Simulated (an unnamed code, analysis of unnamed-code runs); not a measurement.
## Cl_F-Lu_Pb in monolayer PbF4: energy, spin and levels

We look for the structure, spin, formation energy and gap states of neutral Cl_F-Lu_Pb in monolayer PbF4. Model: a cell of 45 host atoms with 1 F and 1 Pb taken out and 1 Cl and 1 Lu put in.

Main program and level: unnamed code; plane-wave PAW DFT, PBEsol and LDA; supercells relaxed in a periodic cell with vacuum, the primitive cell and the final single points with the Coulomb interaction cut along the normal.

### Step 1. Set-up

The cell holds 45 atoms: 8 Pb, 35 F, 1 Lu and 1 Cl. Cell: a = 12.999 Å, b = 12.999 Å, c = 35.000 Å, α = 90.0°, β = 90.0°, γ = 90.0°. It derives from PbF4 (PbF4 monolayer (from I4/mmm)), repeated 3×3×1. Vacuum lies along c. Nearest the centre at fractional (0.667, 0.667, 0.528): Cl43 at 0.98 Å, Lu41 at 0.98 Å, F44 at 2.38 Å, F45 at 2.38 Å, F29 at 2.38 Å, F40 at 2.38 Å, F42 at 2.94 Å, F13 at 4.44 Å.

Coordinates:

```xyz
45
Lattice="12.9992 0.0000 0.0000 0.0000 12.9992 0.0000 0.0000 0.0000 35.0000" Properties=species:S:1:pos:R:3
Pb    0.0000    0.0000   17.5000
F     0.0000    0.0000   15.5395
F     0.0000    0.0000   19.4605
F     2.1665    0.0000   17.5000
F     0.0000    2.1665   17.5000
Pb    0.0000    4.3331   17.5000
F     0.0000    4.3331   15.5395
F     0.0000    4.3331   19.4605
F     2.1665    4.3331   17.5000
F     0.0000    6.4996   17.5000
Pb    0.0000    8.6662   17.5000
F     0.0000    8.6662   15.5395
F     0.0000    8.6662   19.4605
F     2.1665    8.6662   17.5000
F     0.0000   10.8327   17.5000
Pb    4.3331    0.0000   17.5000
F     4.3331    0.0000   15.5395
F     4.3331    0.0000   19.4605
F     6.4996    0.0000   17.5000
F     4.3331    2.1665   17.5000
Pb    4.3331    4.3331   17.5000
F     4.3331    4.3331   15.5395
F     4.3331    4.3331   19.4605
F     6.4996    4.3331   17.5000
F     4.3331    6.4996   17.5000
Pb    4.3331    8.6662   17.5000
F     4.3331    8.6662   15.5395
F     4.3331    8.6662   19.4605
F     6.4996    8.6662   17.5000
F     4.3331   10.8327   17.5000
Pb    8.6662    0.0000   17.5000
F     8.6662    0.0000   15.5395
F     8.6662    0.0000   19.4605
F    10.8327    0.0000   17.5000
F     8.6662    2.1665   17.5000
Pb    8.6662    4.3331   17.5000
F     8.6662    4.3331   15.5395
F     8.6662    4.3331   19.4605
F    10.8327    4.3331   17.5000
F     8.6662    6.4996   17.5000
Lu    8.6662    8.6662   17.5000
F     8.6662    8.6662   15.5395
Cl    8.6662    8.6662   19.4605
F    10.8327    8.6662   17.5000
F     8.6662   10.8327   17.5000
```

The cell's shortest repeat is 13.0 Å.

### Step 2. The perfect sheet

One layer is cut from the bulk crystal and relaxed, atoms and in-plane cell, with the Coulomb interaction cut along the normal so that the layer doesn't feel its images.

Input file cell/input.yaml:

```yaml
crystal:
  lattice:
    - [4.247, 0.0, 0.0]
    - [0.0, 4.247, 0.0]
    - [0.0, 0.0, 27.9347]
  atoms:
    - { symbol: Pb, position: [0.0, 0.0, 0.5] }
    - { symbol: F, position: [0.0, 0.0, 0.4295733] }
    - { symbol: F, position: [0.0, 0.0, 0.5704267] }
    - { symbol: F, position: [0.5, 0.0, 0.5] }
    - { symbol: F, position: [0.0, 0.5, 0.5] }
  periodic: [true, true, false]
basis:
  ecutwfc: 420
  xc_grid: 2
hamiltonian:
  xc: pbesol
kpoints:
  mp_grid: { grid: [8, 8, 1] }
scf:
  occupations: { method: fermi_dirac, width: 0.02 }
  max_iter: 80
relax:
  f_tol: 0.005
  max_steps: 60
  cell: {}
output:
  forces: true
checkpoint:
  write: "../cell.run"
  compress: false
  write_wavefunctions: false
  write_every: 100000
```

Command:

```sh
$ dft run input.yaml --threads 8 --pin off --max-ram 13189MiB --backend cpu --events-out ev --progress --plain --runs-dir out
```

Numbers of over 12 decimals in the logs are rounded to 6 here.

The log of the run:

```text
[... repeated set-up lines and file paths are left out, and long positions are rounded to six places ...]
Warning: crystal.periodic: the lattice vector that does not repeat stood 0.000° off the slab's normal, 27.935 Å along it as the deck builds it. [...]
crystal.periodic: the lattice vector that does not repeat stood 0.000° off the slab's normal, 27.935 Å along it as the deck builds it. [...]
Engine: dft, aarch64-unknown-linux-gnu
Pseudopotentials: kind: paw
Pseudopotential: Pb, paw, valence charge 14, recommended cutoff 420 eV (normal), Pb.paw
Pseudopotential: F, paw, valence charge 7, recommended cutoff 420 eV (normal), F.paw
Functional definition: PBEsol
  exchange = pbesol_x
  correlation = pbesol_c
Crystal: 5 atoms, lattice volume = 571.221 Å³
Basis set: ecut = 420 eV, 11105 PW (Γ), exchange–correlation on 60×60×432 points (8 copies of the dense FFT grid, shifted against one another)
Bands: 26, of which v1, the nominal top of the filled ones, is band 21 counted from 1 (20 counted from 0)
Symmetry: 16 space group operations
Space group: P4/mmm (ITA 123), of the structure as read, at distance tolerance 8.3e-5 Å
k-points: 15 of 64
Non-local potential: Pb, projectors of the file, l = 0: 2, l = 1: 2, l = 2: 2, l = 3: 2
Non-local potential: F, projectors of the file, l = 0: 2, l = 1: 2, l = 2: 1
PAW form: soft (Blöchl's): semilocal exchange-correlation on the pseudo side does not see the compensation charge
PAW frozen core: Pb, regenerated for the run's functional, and the local potential with it (the file was generated under x = pbe(κ = 0.804, μ = 0.219515), c = pbe(β = 0.066725))
PAW frozen core: F, regenerated for the run's functional, and the local potential with it (the file was generated under x = pbe(κ = 0.804, μ = 0.219515), c = pbe(β = 0.066725))
PAW one-centre angular grid: Pb, 590 points (default); XC on 64 Gauss nodes
PAW one-centre angular grid: F, 110 points (default); XC on 64 Gauss nodes
Initial density: superposition of atomic densities (neutral atoms: chi_scale 0, normalization atom), corrected by the library's trained network
Initial wavefunctions: pseudopotential atomic-orbital guess
Functional: x = pbesol(κ = 0.804, μ = 0.123457), c = pbesol(β = 0.046)
SCF iter   1: F=—  HF=-14954.561654 eV  |F-HF|=—  |Δ(HF+E_count)|=         —  Δρ=5.68e-3  dr2=1.19e-1  ethr=1.77e-3  ⟨swp⟩=13.1  Hψ=2855  notcnv=0
preconditioner: auto → Resta (q_TF=auto, 1.766 Å⁻¹)  ε∞=1.3  [insulator: Δε(μ)=2.765 eV  Ē_g=17.182 eV  σ=0.020 eV  W_gap=1.00  n_scr=52 (ndim 8)  ℏωp=10.1 eV  f_vac=0.839  D(μ)=0.00/eV (n_scr^D=0)  ε∞_Penn≈1.3  vacuum switching on, ρ_ref=2.1e-2 e/Å³]
[...]
relax step   5: F+E_penalty+E_count = -14954.56477329 eV  Δ(F+E_penalty+E_count) = -2.286e-5 eV  max|allowed force component| = 7.960e-5 eV/Å  Δτ_max = 0.0004 Å  P = -0.000 N/m  Ω = 592.325 Å³  energy of the carried Pulay correction = -1.247e-2 eV  fix = [c, alpha, beta]  reactions: c +0.000 N/m  (6 SCF iters, dr2 threshold 3.61e-9 eV, accepted)
[...]
relax step   8: F+E_penalty+E_count = -14954.58200909 eV  Δ(F+E_penalty+E_count) = -1.454e-3 eV  max|allowed force component| = 3.875e-4 eV/Å  Δτ_max = 0.0000 Å  P = +0.033 N/m  Ω = 594.610 Å³  fix = [c, alpha, beta]  reactions: c +0.000 N/m  stress off target by 3.27e-2 N/m on what of the cell is left free  SCF on the basis re-selected at this cell (its energy is not comparable with the rows above)  (7 SCF iters)
basis re-selected at this cell: Δ(F+E_penalty+E_count) = -1.454e-3 eV, ΔP = +0.007 N/m vs the last step (what re-selecting the basis moved, of the pressure what is left beyond the Pulay correction that the steps carried, after the strain that the cell walked [...]
SCF converged after 7 iterations
Free energy (F): -14954.582009 eV
Harris-Foulkes:  -14954.582009 eV  (|F-HF|=1.95e-8)
Internal energy: -14954.582009 eV  (E = F + TS)
E sigma→0 (E₀):  -14954.582009 eV
Fermi energy:    -9.092285 eV
--- Per-component energies (eV) ---
  E_band       = -772.654912
  E_kinetic    = 1110.743136
  E_local      = -60194.338746  (includes V_loc(G=0)·N_el)
  E_nonlocal   = 653.149986
  E_hartree    = 29402.126514
  E_xc         = -525.282291
  E_vxc        = -528.269173  (∫ρ·V_xc dr)
  E_paw        = -11042.699130  (= ΣΔE_a)
  E_vpaw       = -618.201227  (= ΣTr[D̂ρ^β])
  E_aug_tail   = 0.008088  (compensation charges beyond the density's cutoff)
  E_ewald      = 25641.478547
  E_core_change = 0.231887  (= ΣΔE_core)
  E_smearing   = -0.000000  (= −TS)
  E_closure    = -0.000000  (closes the sum)
  Σ components = -14954.582009   (vs F -14954.582009, Δ=0.00e0)
--- Forces (eV/Å), atoms counted from 1 ---
  atom   1  Pb     0.00000000     0.00000000     0.00000000
  atom   2  F      0.00000000     0.00000000    -0.00038755
  atom   3  F      0.00000000     0.00000000     0.00038755
  atom   4  F      0.00000000     0.00000000     0.00000000
  atom   5  F      0.00000000    -0.00000000     0.00000000
  max |Σ_I F_I| component: 3.53e-29 eV/Å
--- 2D stress c σ (N/m, compression-positive) ---
        0.032739       0.000000       0.000000
        0.000000       0.032739       0.000000
        0.000000       0.000000       0.000000
  P = ½ c Tr σ = 0.0327 N/m
--- Relaxed structure (6 steps of the walk, 6 accepted, 2 SCFs on fresh bases) ---
  F+E_penalty+E_count = -14954.58200909 eV   max|allowed force component| = 3.875e-4 eV/Å   (the final SCF, on the basis selected at the relaxed cell)
  cell:  # Å, volume = 594.6100 Å³
    - [4.333075, 0, 0.0]
    - [0, 4.333075, 0.0]
    - [0.0, 0.0, 31.66939494596]
  atoms:
    - { symbol: Pb, position: [0, 0, 0.441036] }
    - { symbol: F, position: [0, 0, 0.379132] }
    - { symbol: F, position: [0, 0, 0.502940] }
    - { symbol: F, position: [0.5, 0, 0.441036] }
    - { symbol: F, position: [0, 0.5, 0.441036] }
```

The job ended after 29 s (8 threads of Arm Neoverse N1, shared host; peak memory 1.2 GiB).

The in-plane vectors went from 4.247 and 4.247 Å, as in the bulk, to 4.333 and 4.333 Å; the layer is 3.92 Å thick between its outer atoms.

### Step 3. Does the sheet stay flat and symmetric?

The defect-free supercell is relaxed from atoms displaced by 0.08 Å at random. A buckling or a charge-density wave of the sheet itself would otherwise be counted to the defect.

Input file pristine.relax/input.yaml:

```yaml
crystal:
  lattice:
    - [12.9992251891, 0.0, 0.0]
    - [0.0, 12.9992251891, 0.0]
    - [0.0, 0.0, 16.0]
  atoms:
    - { symbol: Pb, position: [0.0, 0.0, 0.5] }
    - { symbol: F, position: [0.0, 0.0, 0.3774714126] }
    - { symbol: F, position: [0.0, 0.0, 0.6225285874] }
    - { symbol: F, position: [0.1666666667, 0.0, 0.5] }
[... 35 atom lines left out ...]
    - { symbol: F, position: [0.6666666667, 0.5, 0.5] }
    - { symbol: Pb, position: [0.6666666667, 0.6666666667, 0.5] }
    - { symbol: F, position: [0.6666666667, 0.6666666667, 0.3774714126] }
    - { symbol: F, position: [0.6666666667, 0.6666666667, 0.6225285874] }
    - { symbol: F, position: [0.8333333333, 0.6666666667, 0.5] }
    - { symbol: F, position: [0.6666666667, 0.8333333333, 0.5] }
basis:
  ecutwfc: 420
  xc_grid: 2
hamiltonian:
  xc: pbesol
kpoints:
  mp_grid: { grid: [1, 1, 1] }
scf:
  occupations: { method: fermi_dirac, width: 0.01 }
  max_iter: 80
output:
  forces: true
relax:
  f_tol: 0.015
  max_steps: 100
  random_displacement: { amplitude: 0.08, seed: 7864 }
```

The log of the run:

```text
[...]
Crystal: 45 atoms, lattice volume = 2703.678 Å³
Basis set: ecut = 420 eV, 52869 PW (Γ), exchange–correlation on 180×180×216 points (8 copies of the dense FFT grid, shifted against one another)
Bands: 234, of which v1, the nominal top of the filled ones, is band 189 counted from 1 (188 counted from 0)
Symmetry: 1 space group operations
k-points: 1
[...]
SCF iter   1: F=—  HF=-134590.059613 eV  |F-HF|=—  |Δ(HF+E_count)|=         —  Δρ=7.52e-3  dr2=9.93e-1  ethr=1.77e-3  ⟨swp⟩=8.0  Hψ=1093  notcnv=0  defer=17
[...]
SCF iter   8: F=-134589.810497 eV  HF=-134589.810497 eV  |F-HF|=5.27e-7  |Δ(HF+E_count)|=   2.01e-5  Δρ=9.29e-6  dr2=1.52e-6  ethr=1.49e-9  ⟨swp⟩=5.0  Hψ=817  notcnv=0
SCF 1 converged in 8 iterations: F = -134589.810497 eV  dr2 = 1.52e-6
[...]
- { symbol: Pb, position: [0.000380, 0.332769, 0.501456] }
    - { symbol: F, position: [0.000553, 0.332206, 0.378953] }
    - { symbol: F, position: [4.306725646147738e-6, 0.332590, 0.623955] }
    - { symbol: F, position: [0.167095, 0.333624, 0.502065] }
    - { symbol: F, position: [0.001361, 0.499396, 0.500752] }
    - { symbol: Pb, position: [0.000562, 0.665998, 0.501272] }
[...]
- { symbol: Pb, position: [0.333431, 0.000350, 0.498904] }
[...]
- { symbol: Pb, position: [0.333751, 0.333668, 0.501139] }
[...]
- { symbol: Pb, position: [0.333997, 0.667125, 0.497043] }
[...]
- { symbol: Pb, position: [0.666865, 7.99167936887974e-5, 0.502692] }
[...]
- { symbol: Pb, position: [0.666961, 0.333383, 0.501110] }
[...]
- { symbol: Pb, position: [0.667234, 0.666714, 0.497848] }
    - { symbol: F, position: [0.672111, 0.668755, 0.375416] }
    - { symbol: F, position: [0.662507, 0.664333, 0.620297] }
    - { symbol: F, position: [0.833847, 0.664128, 0.501910] }
    - { symbol: F, position: [0.669727, 0.833363, 0.500215] }
[key lines of the parts left out:]
SCF converged after 8 iterations
Free energy (F): -134591.177096 eV
Fermi energy:    -6.145544 eV
```

Elapsed: 75 s, on 8 threads; peak memory 2.2 GiB; 9.4 min of CPU time.

At the zone centre alone the symmetric supercell lies within 2 meV an atom of the primitive cell's dense mesh.

It ends 0.002 eV below the symmetric cell, so the symmetric sheet is kept as the host.

### Step 4. Band edges against the vacuum level

With the interaction cut along the normal, the potential far from the sheet is the zero of energy, so band edges and defect states of different cells share one scale, as long as a cell has no dipole along the normal.

Input file host/input.yaml:

```yaml
crystal:
  lattice:
    - [4.333075063, 0.0, 0.0]
    - [0.0, 4.333075063, 0.0]
    - [0.0, 0.0, 35.0]
  atoms:
    - { symbol: Pb, position: [0.0, 0.0, 0.5] }
    - { symbol: F, position: [0.0, 0.0, 0.4439869315] }
    - { symbol: F, position: [0.0, 0.0, 0.5560130685] }
    - { symbol: F, position: [0.5, 0.0, 0.5] }
    - { symbol: F, position: [0.0, 0.5, 0.5] }
  periodic: [true, true, false]
basis:
  ecutwfc: 420
  xc_grid: 2
hamiltonian:
  xc: pbesol
kpoints:
  mp_grid: { grid: [3, 3, 1] }
  band_path: { path: [VBM, CBM], npoints: 1 }
scf:
  occupations: { method: fixed }
  max_iter: 80
output:
  forces: true
  eigenvalues: true
  write_potential: true
  volumetric_format: npy
```

The log of the run:

```text
[...]
Crystal: 5 atoms, lattice volume = 657.144 Å³
Basis set: ecut = 420 eV, 12837 PW (Γ), exchange–correlation on 60×60×480 points (8 copies of the dense FFT grid, shifted against one another)
Bands: 26, of which v1, the nominal top of the filled ones, is band 21 counted from 1 (20 counted from 0)
Symmetry: 16 space group operations
[...]
k-points: 3 of 9
[...]
SCF iter   1: F=—  HF=-14954.601333 eV  |F-HF|=—  |Δ(HF+E_count)|=         —  Δρ=5.09e-3  dr2=1.09e-1  ethr=1.77e-3  ⟨swp⟩=6.7  Hψ=400  notcnv=0  defer=8
[...]
SCF iter   7: F=-14954.574900 eV  HF=-14954.574900 eV  |F-HF|=1.07e-7  |Δ(HF+E_count)|=   3.20e-6  Δρ=3.30e-6  dr2=3.70e-8  ethr=2.38e-10  ⟨swp⟩=27.0  Hψ=1005  notcnv=0
SCF 1 converged in 7 iterations: F = -14954.574900 eV  dr2 = 3.70e-8
[...]
NSCF: frozen V_eff on 10 k-points
[...]
WARN: The output density's exchange-correlation potential varies sharply where the density is thin. Do not read a vacuum level from v_tot or v_xc, or from such a field of the output density. [...]
SCF converged after 7 iterations
Free energy (F): -14954.574900 eV
[...]
Internal energy: -14954.574900 eV  (E = F + TS)
E sigma→0 (E₀):  -14954.574900 eV
Fermi energy:    -10.547825 eV
[...]
--- Forces (eV/Å), atoms counted from 1 ---
  atom   1  Pb     0.00000000    -0.00000000     0.00000000
  atom   2  F      0.00000000     0.00000000     0.01014510
  atom   3  F      0.00000000     0.00000000    -0.01014510
  atom   4  F      0.00000000    -0.00000000     0.00000000
  atom   5  F      0.00000000     0.00000000     0.00000000
  max |Σ_I F_I| component: 2.86e-29 eV/Å
--- Band table (eV) ---
[...]
[... further k-points left out ...]
  ° read free of the cell's end (the report's vacuum.weakly_bound_levels)
```

It took 6 s on 8 threads; peak memory 0.91 GiB.

The band edges were searched for over the zone, on the density of this mesh. The valence top lies 10.51 eV and the conduction bottom 7.74 eV below the vacuum level: a gap of 2.78 eV.

(Continued in part 2 of 3.)

[Logs are printed without paths, hosts, clocks, repeated set-up lines and the standing remarks that a program may print on its own settings, such as how far it seeks lower states.]

[Hosts, paths, dates, database ids (printed as entryN), source tags and the programs' standing remarks are cut or masked in the printed files.]

[Maps of the electrostatic potential energy from the unnamed code leave out the sawtooth potential of an applied field or a dipole correction, so their vacuum need not be flat.]
